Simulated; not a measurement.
# What other settings do to the phonons of Be (P6_3/mmc, 2 atoms in the cell)

Wanted: the effect of changed and faulty phonon settings on Be (P6_3/mmc, 2 atoms in the cell).

Method: DFT LDA, scalar-relativistic, plane waves, PAW; PAW set soft_1.

### Step 1. Starting point

It takes space group P6_3/mmc (No. 194, hexagonal). Conventional cell: a = 2.228 Å, b = 2.228 Å, c = 3.511 Å, α = 90.00°, β = 90.00°, γ = 120.00°. Nearest to Be lie 12 Be at 2.18 to 2.23 Å.

### Step 2. Linear response at the zone centre

The cell comes from relaxations at this level that are not shown. The zone centre comes first: it holds the modes that light can see, as far as symmetry allows. No field response is asked, since the mesh shows no gap.

The input, input.yaml:

```yaml
crystal:
  lattice:
    - [2.2278249395, 0.0, 0.0]
    - [-1.1139124697, 1.9293529928, 0.0]
    - [0.0, 0.0, 3.5113866065]
  atoms:
    - { symbol: Be, position: [0.3333333333, 0.6666666667, 0.25] }
    - { symbol: Be, position: [0.6666666667, 0.3333333333, 0.75] }
kpoints:
  mp_grid: { grid: [24, 24, 12] }
hamiltonian:
  xc: lda
  pseudopotentials: { kind: paw, paw: { folder: soft_1 }, xc_functional: pbe }
scf:
  occupations: { method: methfessel_paxton, width: 0.2 }
output:
  eigenvalues: true
phonons:
  method: dfpt
```

Launch:

```bash
$ dft run input.yaml --threads 4 --pin off --max-ram 10240MiB --backend cpu --events-out ev --progress --plain --runs-dir out
```

Numbers of over 12 decimals in the logs are rounded to 6 here.

What it wrote:

```text
zone centre: on kpoints.mp_grid the ground state, and the responses unless they are solved on pairs of k-points, stand on 1099 of the mesh's 6912 k-points, reduced under 4 symmetry operations, with k and −k counted as one. Each operation leaves every solved displacement unchanged or reverses it
Engine: dft, aarch64-unknown-linux-gnu
Pseudopotentials: kind: paw
Pseudopotential: Be, paw, valence charge 2, recommended cutoff 420 eV (normal), soft_1/Be.paw
Functional definition: SPW92
  exchange = slater_x
  correlation = pw_c
Crystal: 2 atoms, lattice volume = 15.093 Å³
Basis set: ecut = 420 eV, 299 PW (Γ), exchange–correlation on 30×30×48 points (8 copies of the dense FFT grid, shifted against one another)
Bands: 6, of which v1, the nominal top of the filled ones, is band 2 counted from 1 (1 counted from 0)
Symmetry: 24 space group operations
k-points: 1099 of 6912 (irreducible under 4 space group operations, time reversal used)
Non-local potential: Be, projectors of the file, l = 0: 2, l = 1: 2, l = 2: 1
PAW form: soft (Blöchl's): semilocal exchange-correlation on the pseudo side does not see the compensation charge
PAW frozen core: Be, regenerated for the run's functional, and the local potential with it (the file was generated under x = pbe(κ = 0.804, μ = 0.219515), c = pbe(β = 0.066725))
PAW one-centre angular grid: Be, 110 points (default); XC on 64 Gauss nodes
Initial density: superposition of atomic densities (chi_scale 0.1, normalization cell)
Initial wavefunctions: pseudopotential atomic-orbital guess
Functional: x = slater, c = lda
SCF iter   1: F=—  HF=-176.467323 eV  |F-HF|=—  |Δ(HF+E_count)|=         —  Δρ=1.54e-2  dr2=2.59e-2  ethr=3.10e-3  ⟨swp⟩=4.7  Hψ=54210  notcnv=0
preconditioner: auto → none  [metal: Δε(μ)=0.025 eV  Ē_g=13.227 eV  σ=0.200 eV  W_gap=0.11  n_scr=2 (ndim 8)  ℏωp=19.1 eV  f_vac=0.000  D(μ)=0.21/eV (n_scr^D=0)  sad-step TF]
SCF iter   2: F=—  HF=-176.468345 eV  |F-HF|=—  |Δ(HF+E_count)|=   1.02e-3  S|Δr|=    0.00e0  Δρ=9.43e-3  dr2=1.00e-2  ethr=6.47e-4  ⟨swp⟩=1.0  Hψ=15386  notcnv=0
SCF iter   3: F=—  HF=-176.467716 eV  |F-HF|=—  |Δ(HF+E_count)|=   6.28e-4  S|Δr|=    0.00e0  Δρ=4.88e-4  dr2=2.93e-5  ethr=2.50e-4  ⟨swp⟩=1.0  Hψ=6594  notcnv=0
SCF iter   4: F=—  HF=-176.467710 eV  |F-HF|=—  |Δ(HF+E_count)|=   6.82e-6  S|Δr|=    0.00e0  Δρ=2.22e-5  dr2=5.39e-8  ethr=7.32e-7  ⟨swp⟩=1.0  Hψ=6595  notcnv=0
SCF iter   5: F=—  HF=-176.467710 eV  |F-HF|=—  |Δ(HF+E_count)|=   1.12e-7  S|Δr|=    0.00e0  Δρ=2.59e-6  dr2=5.34e-10  ethr=1.35e-9  ⟨swp⟩=2.3  Hψ=8653  notcnv=0
SCF iter   6: F=-176.467710 eV  HF=-176.467710 eV  |F-HF|=5.97e-13  |Δ(HF+E_count)|=  4.93e-11  S|Δr|=    0.00e0  Δρ=2.15e-7  dr2=4.93e-12  ethr=1.00e-12  ⟨swp⟩=4.7  Hψ=17733  notcnv=0
the search or the solves at the SCF's close seem to have found levels that the self-consistency loop had missed (the run counts 3). By its estimate they hold under 1e-12 electrons; where the run keeps them, the occupations were computed again with them
SCF 1 converged in 6 iterations: F = -176.467710 eV  dr2 = 4.93e-12
  greatest PAW one-centre occupation: 0.364 electrons in one spin orbital (limit 2), on the Be atom at site 1 (counted from 0), in its partial waves of l = 0
DFPT response loops at Γ: preconditioner auto → Kerker (q_TF=auto, 2.187 Å⁻¹) (partly filled bands, converged f_vac=0.000); β = 1.00, the filter's whole step (`scf.mixing.beta` (0.50) is not read by the response loops under this deck's `scf.mixing.preconditioner`; to damp them name `kerker` or `kerker_dos`, under which they read `scf.mixing.beta`, and type it under 1.00, their step now; both keys bind the ground state too); Broyden in place of MSR1
SCF converged after 6 iterations
Stability not checked: this state was not tested for a lower state beside it, because cold or Methfessel-Paxton smearing, or corrected tetrahedra, fill the levels in a way that the test cannot read (fill_not_monotonic; see scf.lower_state_search)
Free energy (F): -176.467710 eV
Harris-Foulkes:  -176.467710 eV  (|F-HF|=5.97e-13)
Internal energy: -176.467247 eV  (E = F + TS)
E sigma→0 (E₀):  -176.467594 eV
Entropy (-TS):   -0.000462 eV (-0.231 meV/atom)
Fermi energy:    8.326947 eV
--- Per-component energies (eV) ---
  E_band       = 12.863207
  E_kinetic    = 44.358468
  E_local      = 6.017343  (includes V_loc(G=0)·N_el)
  E_nonlocal   = 8.094409
  E_hartree    = 0.076495
  E_xc         = -41.053755
  E_vxc        = -42.316317  (∫ρ·V_xc dr)
  E_paw        = -109.225157  (= ΣΔE_a)
  E_vpaw       = -3.443685  (= ΣTr[D̂ρ^β])
  E_aug_tail   = -0.000001  (compensation charges beyond the density's cutoff)
  E_ewald      = -84.795623
  E_core_change = 0.060574  (= ΣΔE_core)
  E_smearing   = -0.000462  (= −TS)
  E_closure    = 0.000000  (closes the sum)
  Σ components = -176.467710   (vs F -176.467710, Δ=0.00e0)
--- Band table (eV; the first three rows and the last of 1099) ---
  k-point 0: bands = ["-3.0929", "3.7435", "9.7323", "24.6946", "24.6946", "27.6184"]
  k-point 1: bands = ["-3.0328", "3.3995", "10.2204", "24.7504", "24.7504", "27.5970"]
  k-point 2: bands = ["-2.8524", "2.5963", "11.4548", "24.9152", "24.9152", "27.5235"]
  k-point 1098: bands = ["4.3736", "4.3736", "12.0057", "12.0057", "16.2978", "16.2978"]
--- Phonons (Γ-DFPT): 2 representative perturbations + reference, on 1099 of 6912 k-points (Σ response iterations 6) ---
  k mesh reduced under 4 symmetry operations, with k and −k counted as one. Each operation leaves every solved displacement unchanged or reverses it
  ASR residual: 2.914e-5 → 0.000e0 eV/Å²; symmetrization residual: 1.584e-11 eV/Å²
  ASR residual per site (eV/Å²): 2.91e-5 2.91e-5
  Γ frequencies (cm⁻¹): 0.00 0.00 0.00 478.27 478.27 715.09
  non-analytic LO–TO correction: not included (Born effective charges unavailable; polar crystals: no LO–TO splitting at Γ)
```

Wall time 6.1 s (4 threads of Arm Neoverse V1, shared host); peak memory 0.57 GiB.

Reading the cycles: dr2 is the Hartree energy of the density residual (eV), the measure of convergence; HF is the Harris–Foulkes estimate of the energy, which meets the free energy F at convergence.

This step gave:

| Item | Value |
| --- | --- |
| volume per atom | 7.546 Å³ |
| gap on the k-mesh | 0 eV |
| sum-rule residual before enforcement | 2.91e-5 eV/Å² |
| point group | 6/mmm |
| highest optical mode at the zone centre (no LO-TO term) | 715.1 cm⁻¹ |
| lowest optical zone-centre mode | 478.3 cm⁻¹ |

Patterns of degenerate modes are one choice out of their space. Modes at Γ:

```tsv
mode	frequency (cm⁻¹)	symmetry
1	0.0	acoustic
2	0.0	acoustic
3	0.0	acoustic
4	478.3	E2g
5	478.3	E2g
6	715.1	B1g
```

Displacements in mode 4 (478.3 cm⁻¹), the largest set to 1:
```
Be1  0.00 -1.00  0.00
Be2  0.00  1.00  0.00
```

Displacements in mode 6 (715.1 cm⁻¹), the largest set to 1:
```
Be1  0.00  0.00  1.00
Be2  0.00  0.00 -1.00
```

Before it was imposed, the acoustic sum rule was missed by 2.9e-5 eV/Å². Small misses are needed for a sound result but don't prove that mesh and cutoff are converged. The lowest optical mode is real, 478 cm⁻¹.

### Step 3. Response at finite wavevector

Stability and thermal properties need the whole zone. Linear response on a 6×6×4 q mesh gives force constants as far as a supercell of that size would.

input.yaml: that of step 2 with these lines changed.

```diff
@@ -19 +19,9 @@
   method: dfpt
+  qmesh: [6, 6, 4]
+  temperatures: { t_max: 1000, t_step: 50 }
+  qpath:
+    path:
+      - [[0.0, 0.0, 0.0], [0.5, 0.0, 0.0], [0.33333333, 0.33333333, 0.0], [0.0, 0.0, 0.0], [0.0, 0.0, 0.5], [0.5, 0.0, 0.5], [0.33333333, 0.33333333, 0.5], [0.0, 0.0, 0.5]]
+      - [[0.5, 0.0, 0.5], [0.5, 0.0, 0.0]]
+      - [[0.33333333, 0.33333333, 0.5], [0.33333333, 0.33333333, 0.0]]
+    npoints: 10
```

What it wrote:

```text
[...]
Crystal: 2 atoms, lattice volume = 15.093 Å³
Basis set: ecut = 420 eV, 299 PW (Γ), exchange–correlation on 30×30×48 points (8 copies of the dense FFT grid, shifted against one another)
Bands: 6, of which v1, the nominal top of the filled ones, is band 2 counted from 1 (1 counted from 0)
Symmetry: 24 space group operations
k-points: 427 of 6912
[...]
SCF iter   1: F=—  HF=-176.467323 eV  |F-HF|=—  |Δ(HF+E_count)|=         —  Δρ=1.54e-2  dr2=2.59e-2  ethr=3.10e-3  ⟨swp⟩=4.7  Hψ=21086  notcnv=0
[...]
SCF iter   6: F=-176.467710 eV  HF=-176.467710 eV  |F-HF|=6.82e-13  |Δ(HF+E_count)|=  4.92e-11  S|Δr|=    0.00e0  Δρ=2.13e-7  dr2=4.88e-12  ethr=1.00e-12  ⟨swp⟩=4.7  Hψ=6909  notcnv=0
[...]
SCF 1 converged in 6 iterations: F = -176.467710 eV  dr2 = 4.88e-12
[...]
NSCF: frozen V_eff on 427 k-points
[...]
DFPT response loops at q = (0, 0, 0) (fractional): preconditioner auto → Kerker (q_TF=auto, 2.187 Å⁻¹) (partly filled bands, converged f_vac=0.000); β = 1.00, the filter's whole step (`scf.mixing.beta` (0.50) is not read by the response loops under this deck's `scf.mixing.preconditioner`; to damp them name `kerker` or `kerker_dos`, under which they read `scf.mixing.beta`, and type it under 1.00, their step now; both keys bind the ground state too); Broyden in place of MSR1
[...]
SCF converged after 6 iterations
[...]
Free energy (F): -176.467710 eV
[...]
Internal energy: -176.467247 eV  (E = F + TS)
E sigma→0 (E₀):  -176.467594 eV
Entropy (-TS):   -0.000462 eV (-0.231 meV/atom)
Fermi energy:    8.326947 eV
[...]
--- Band table (eV; the first three rows and the last of 427) ---
[...]
--- Phonons (Γ-DFPT): 2 representative perturbations + reference (Σ response iterations 6) ---
  ASR residual: 2.870e-5 → 0.000e0 eV/Å²; symmetrization residual: 1.568e-11 eV/Å²
  ASR residual per site (eV/Å²): 2.87e-5 2.87e-5
  Γ frequencies (cm⁻¹): 0.00 0.00 0.00 478.27 478.27 715.09
--- Phonons (arbitrary-q DFPT): 21 irreducible q on the 6×6×4 mesh ---
  q = [0.0000, 0.0000, 0.0000] (star 1, of the zone-centre solve; hermiticity 1.85e-12, symmetrization 9.25e-13): -0.00 -0.00 -0.00 478.27 478.27 715.09
  q = [0.0000, 0.0000, 0.2500] (star 2, 2 solved perturbations in 2616 linear systems a pass and spin channel, the states on 1884 of 6912 k-point pairs; hermiticity 1.26e-10, symmetrization 6.64e-11): 209.84 209.84 297.03 459.07 459.07 657.05
[...]
q = [0.0000, 0.1667, 0.0000] (star 6, 3 solved perturbations on 2100 of 6912 k-point pairs; hermiticity 3.71e-9, symmetrization 3.46e-11): 225.51 232.27 325.01 507.36 523.36 698.27
[...]
sum rule: each row above includes the acoustic sum rule's correction from the zone centre's row sums; it moved no ω² by more than (0.93 cm⁻¹)²
  mesh force constants: q→R imaginary residual 3.84e-19; ASR residual 2.870e-5 → 0.000e0 eV/Å²; symmetrization residual 1.066e-14 eV/Å²
  interpolated dispersion: 93 rows × 6 modes
  density of states and harmonic sums: on the 36×36×20 q-mesh, interpolated from the force constants of a 6×6×4 supercell (no non-analytic term)
  largest difference from the sums on the solved wave vectors: F 3.81e-3 eV, S 5.60e-6 and C_V 1.79e-6 eV/K
  zero-point energy: 0.193524 eV/cell   skipped modes (ω ≤ 0): 3   left out of the sums: 1.93e-5 of the cell's modes: C_V's classical limit lies that fraction below 3 k_B per atom; for a crystal, a wire or a layer, F and S can be off by more, and a phonons.interpolated_qmesh denser along its periods is the remedy for the sampling
```

Run time: 3.2 min. Hardware: 4 threads; peak memory 1.8 GiB.

This step gave:

```yaml
sum_rule_residual_before_enforcement: 2.87e-5 eV/Å²
lowest_frequency_on_the_path: 0 cm⁻¹
highest_frequency_on_the_path_or_at_a_solved_wavevector: 715.1 cm⁻¹
mean_frequency: 520.3 cm⁻¹
debye_temperature_second_moment: 990 K
logarithmic_mean_frequency: 505 cm⁻¹
lowest_mode_on_the_q_mesh_acoustic_modes_at_gamma_apart: 209.8 cm⁻¹
zero_point_energy_per_atom: 96.76 meV
heat_capacity_at_300_k: 15.22 J/(mol atoms K)
vibrational_entropy_at_300_k: 8.616 J/(mol atoms K)
```

Frequencies (cm⁻¹) solved at each irreducible wavevector; negative means imaginary. Frequencies by wavevector, by row:

```tsv
q in reciprocal lattice units	star	mode 1	mode 2	mode 3	mode 4	mode 5	mode 6
0 0 0	1	0	0	0	478.3	478.3	715.1
0 0 0.25	2	209.8	209.8	297	459.1	459.1	657
0 0 -0.5	1	370.6	370.6	370.6	370.6	519.2	519.2
0 0.1667 0	6	225.5	232.3	325	507.4	523.4	698.3
0 0.1667 0.25	12	277.3	294.2	429.2	477.9	480.2	681.3
0 0.1667 -0.5	6	373.1	373.1	387.8	387.8	601.8	601.8
0 0.3333 0	6	363	375.3	548.1	564.8	579.7	641.6
0 0.3333 0.25	12	392	445.4	532.5	542.1	569.1	678.8
0 0.3333 -0.5	6	460.1	460.1	489.4	489.4	654.5	654.5
0 -0.5 0	3	419.3	441.9	599.3	600.6	619.7	627.4
0 -0.5 0.25	6	447.8	499.1	572.5	582.7	632.5	657.3
0 -0.5 -0.5	3	511.8	511.8	535.8	535.8	674.4	674.4
0.1667 0.1667 0	6	320.7	339.8	475.9	567.4	589.7	659.9
0.1667 0.1667 0.25	12	367.4	402.8	509.9	521.7	562.5	692.5
0.1667 0.1667 -0.5	6	420.7	420.7	492.9	492.9	644.6	644.6
0.1667 0.3333 0	12	433.8	440.2	533.5	598.6	614.8	648.5
0.1667 0.3333 0.25	24	442.1	480	548	593.1	635.6	669.4
0.1667 0.3333 -0.5	12	455.5	455.5	578.2	578.2	675	675
0.3333 0.3333 0	2	516.9	516.9	522.6	522.6	565.4	670.5
0.3333 0.3333 0.25	4	464.8	464.8	573.3	617.2	617.2	645.7
0.3333 0.3333 -0.5	2	440.3	440.3	611.9	611.9	670.3	670.3
```

Symmetry leaves 21 wavevectors to solve. The lowest mode among them, the acoustic zeros apart, lies at q = (0, 0, 0.25) and is real, 210 cm⁻¹.

### Step 4. Test: field response on

The change under test: field response on. The response to a static field needs a gap. Against the base run the input also has no q mesh and a cap on SCF iterations.

input.yaml, the sections that differ from step 3:

```yaml
scf:
  occupations: { method: methfessel_paxton, width: 0.2 }
  max_iter: 90
phonons:
  method: dfpt
  dielectric: true
  rigid_motions: translations
# crystal, kpoints, hamiltonian, output: as in step 3
```

What it wrote:

```text
Engine: dft, aarch64-unknown-linux-gnu
Pseudopotentials: kind: paw
Pseudopotential: Be, paw, valence charge 2, recommended cutoff 420 eV (normal), soft_1/Be.paw
Functional definition: SPW92
  exchange = slater_x
  correlation = pw_c
Crystal: 2 atoms, lattice volume = 15.093 Å³
Basis set: ecut = 420 eV, 299 PW (Γ), exchange–correlation on 30×30×48 points (8 copies of the dense FFT grid, shifted against one another)
Bands: 6, of which v1, the nominal top of the filled ones, is band 2 counted from 1 (1 counted from 0)
Symmetry: 24 space group operations
k-points: 1814 of 6912 (irreducible under 2 space group operations, time reversal used)
Non-local potential: Be, projectors of the file, l = 0: 2, l = 1: 2, l = 2: 1
PAW form: soft (Blöchl's): semilocal exchange-correlation on the pseudo side does not see the compensation charge
PAW frozen core: Be, regenerated for the run's functional, and the local potential with it (the file was generated under x = pbe(κ = 0.804, μ = 0.219515), c = pbe(β = 0.066725))
PAW one-centre angular grid: Be, 110 points (default); XC on 64 Gauss nodes
Initial density: superposition of atomic densities (chi_scale 0.1, normalization cell)
Initial wavefunctions: pseudopotential atomic-orbital guess
Functional: x = slater, c = lda
SCF iter   1: F=—  HF=-176.467321 eV  |F-HF|=—  |Δ(HF+E_count)|=         —  Δρ=1.54e-2  dr2=2.59e-2  ethr=3.10e-3  ⟨swp⟩=4.7  Hψ=89509  notcnv=0
preconditioner: auto → none  [metal: Δε(μ)=0.025 eV  Ē_g=13.227 eV  σ=0.200 eV  W_gap=0.11  n_scr=2 (ndim 8)  ℏωp=19.1 eV  f_vac=0.000  D(μ)=0.21/eV (n_scr^D=0)  sad-step TF]
SCF iter   2: F=—  HF=-176.468344 eV  |F-HF|=—  |Δ(HF+E_count)|=   1.02e-3  S|Δr|=    0.00e0  Δρ=9.43e-3  dr2=1.00e-2  ethr=6.47e-4  ⟨swp⟩=1.0  Hψ=25396  notcnv=0
SCF iter   3: F=—  HF=-176.467716 eV  |F-HF|=—  |Δ(HF+E_count)|=   6.28e-4  S|Δr|=    0.00e0  Δρ=4.89e-4  dr2=2.93e-5  ethr=2.50e-4  ⟨swp⟩=1.0  Hψ=10884  notcnv=0
SCF iter   4: F=—  HF=-176.467710 eV  |F-HF|=—  |Δ(HF+E_count)|=   6.78e-6  S|Δr|=    0.00e0  Δρ=2.20e-5  dr2=5.26e-8  ethr=7.34e-7  ⟨swp⟩=1.0  Hψ=10888  notcnv=0
SCF iter   5: F=—  HF=-176.467710 eV  |F-HF|=—  |Δ(HF+E_count)|=   9.98e-8  S|Δr|=    0.00e0  Δρ=2.60e-6  dr2=5.39e-10  ethr=1.32e-9  ⟨swp⟩=2.3  Hψ=14322  notcnv=0
SCF iter   6: F=-176.467710 eV  HF=-176.467710 eV  |F-HF|=7.11e-13  |Δ(HF+E_count)|=  4.84e-11  S|Δr|=    0.00e0  Δρ=2.15e-7  dr2=4.95e-12  ethr=2.50e-12  ⟨swp⟩=4.7  Hψ=29301  notcnv=0
the search or the solves at the SCF's close seem to have found levels that the self-consistency loop had missed (the run counts 3). By its estimate they hold under 1e-12 electrons; where the run keeps them, the occupations were computed again with them
SCF 1 converged in 6 iterations: F = -176.467710 eV  dr2 = 4.95e-12
[...]
Step failed. What follows is not a result of the run: it is the report of the last solve that finished, which converged after 6 SCF iterations.
Free energy (F): -176.467710 eV
Harris-Foulkes:  -176.467710 eV  (|F-HF|=7.11e-13)
Internal energy: -176.467247 eV  (E = F + TS)
E sigma→0 (E₀):  -176.467594 eV
Entropy (-TS):   -0.000462 eV (-0.231 meV/atom)
Fermi energy:    8.326947 eV
--- Per-component energies (eV) ---
  E_band       = 12.863207
  E_kinetic    = 44.358468
  E_local      = 6.017343  (includes V_loc(G=0)·N_el)
  E_nonlocal   = 8.094409
  E_hartree    = 0.076495
  E_xc         = -41.053755
  E_vxc        = -42.316317  (∫ρ·V_xc dr)
  E_paw        = -109.225157  (= ΣΔE_a)
  E_vpaw       = -3.443685  (= ΣTr[D̂ρ^β])
  E_aug_tail   = -0.000001  (compensation charges beyond the density's cutoff)
  E_ewald      = -84.795623
  E_core_change = 0.060574  (= ΣΔE_core)
  E_smearing   = -0.000462  (= −TS)
  E_closure    = 0.000000  (closes the sum)
  Σ components = -176.467710   (vs F -176.467710, Δ=0.00e0)
--- Band table (eV; the first three rows and the last of 1814) ---
  k-point 0: bands = ["-3.0929", "3.7435", "9.7323", "24.6946", "24.6946", "27.6184"]
  k-point 1: bands = ["-3.0328", "3.3995", "10.2204", "24.7504", "24.7504", "27.5970"]
  k-point 2: bands = ["-2.8524", "2.5963", "11.4548", "24.9152", "24.9152", "27.5235"]
  k-point 1813: bands = ["4.3736", "4.3736", "12.0057", "12.0057", "16.2978", "16.2978"]
End of that report.
Error: Γ-DFPT ε∞ and Z* are undefined for a ground state with partly filled bands, as here, since free carriers in a crystal screen a static homogeneous field. In a gapped crystal the cause is smearing tails, as with the default Fermi–Dirac width of 0.1 eV at gaps under some 2 eV. If the crystal has a gap, set `scf.occupations.method: fixed`, or, in a phonon run without `phonons.dynamical_quadrupoles`, leave `phonons [...]
```

Elapsed: 4.4 s, on 4 threads; peak memory 0.47 GiB.

The run ended with an error after its SCF cycle had converged; no result of it is taken.

The fault put into the input: a field response asked of a metal.

(Continued in part 2 of 2.)

[Logs are printed without paths, hosts, clocks, repeated set-up lines and the standing remarks that a program may print on its own settings, such as how far it seeks lower states.]

[Hosts, paths, dates, database ids (printed as entryN), source tags and the programs' standing remarks are cut or masked in the printed files.]
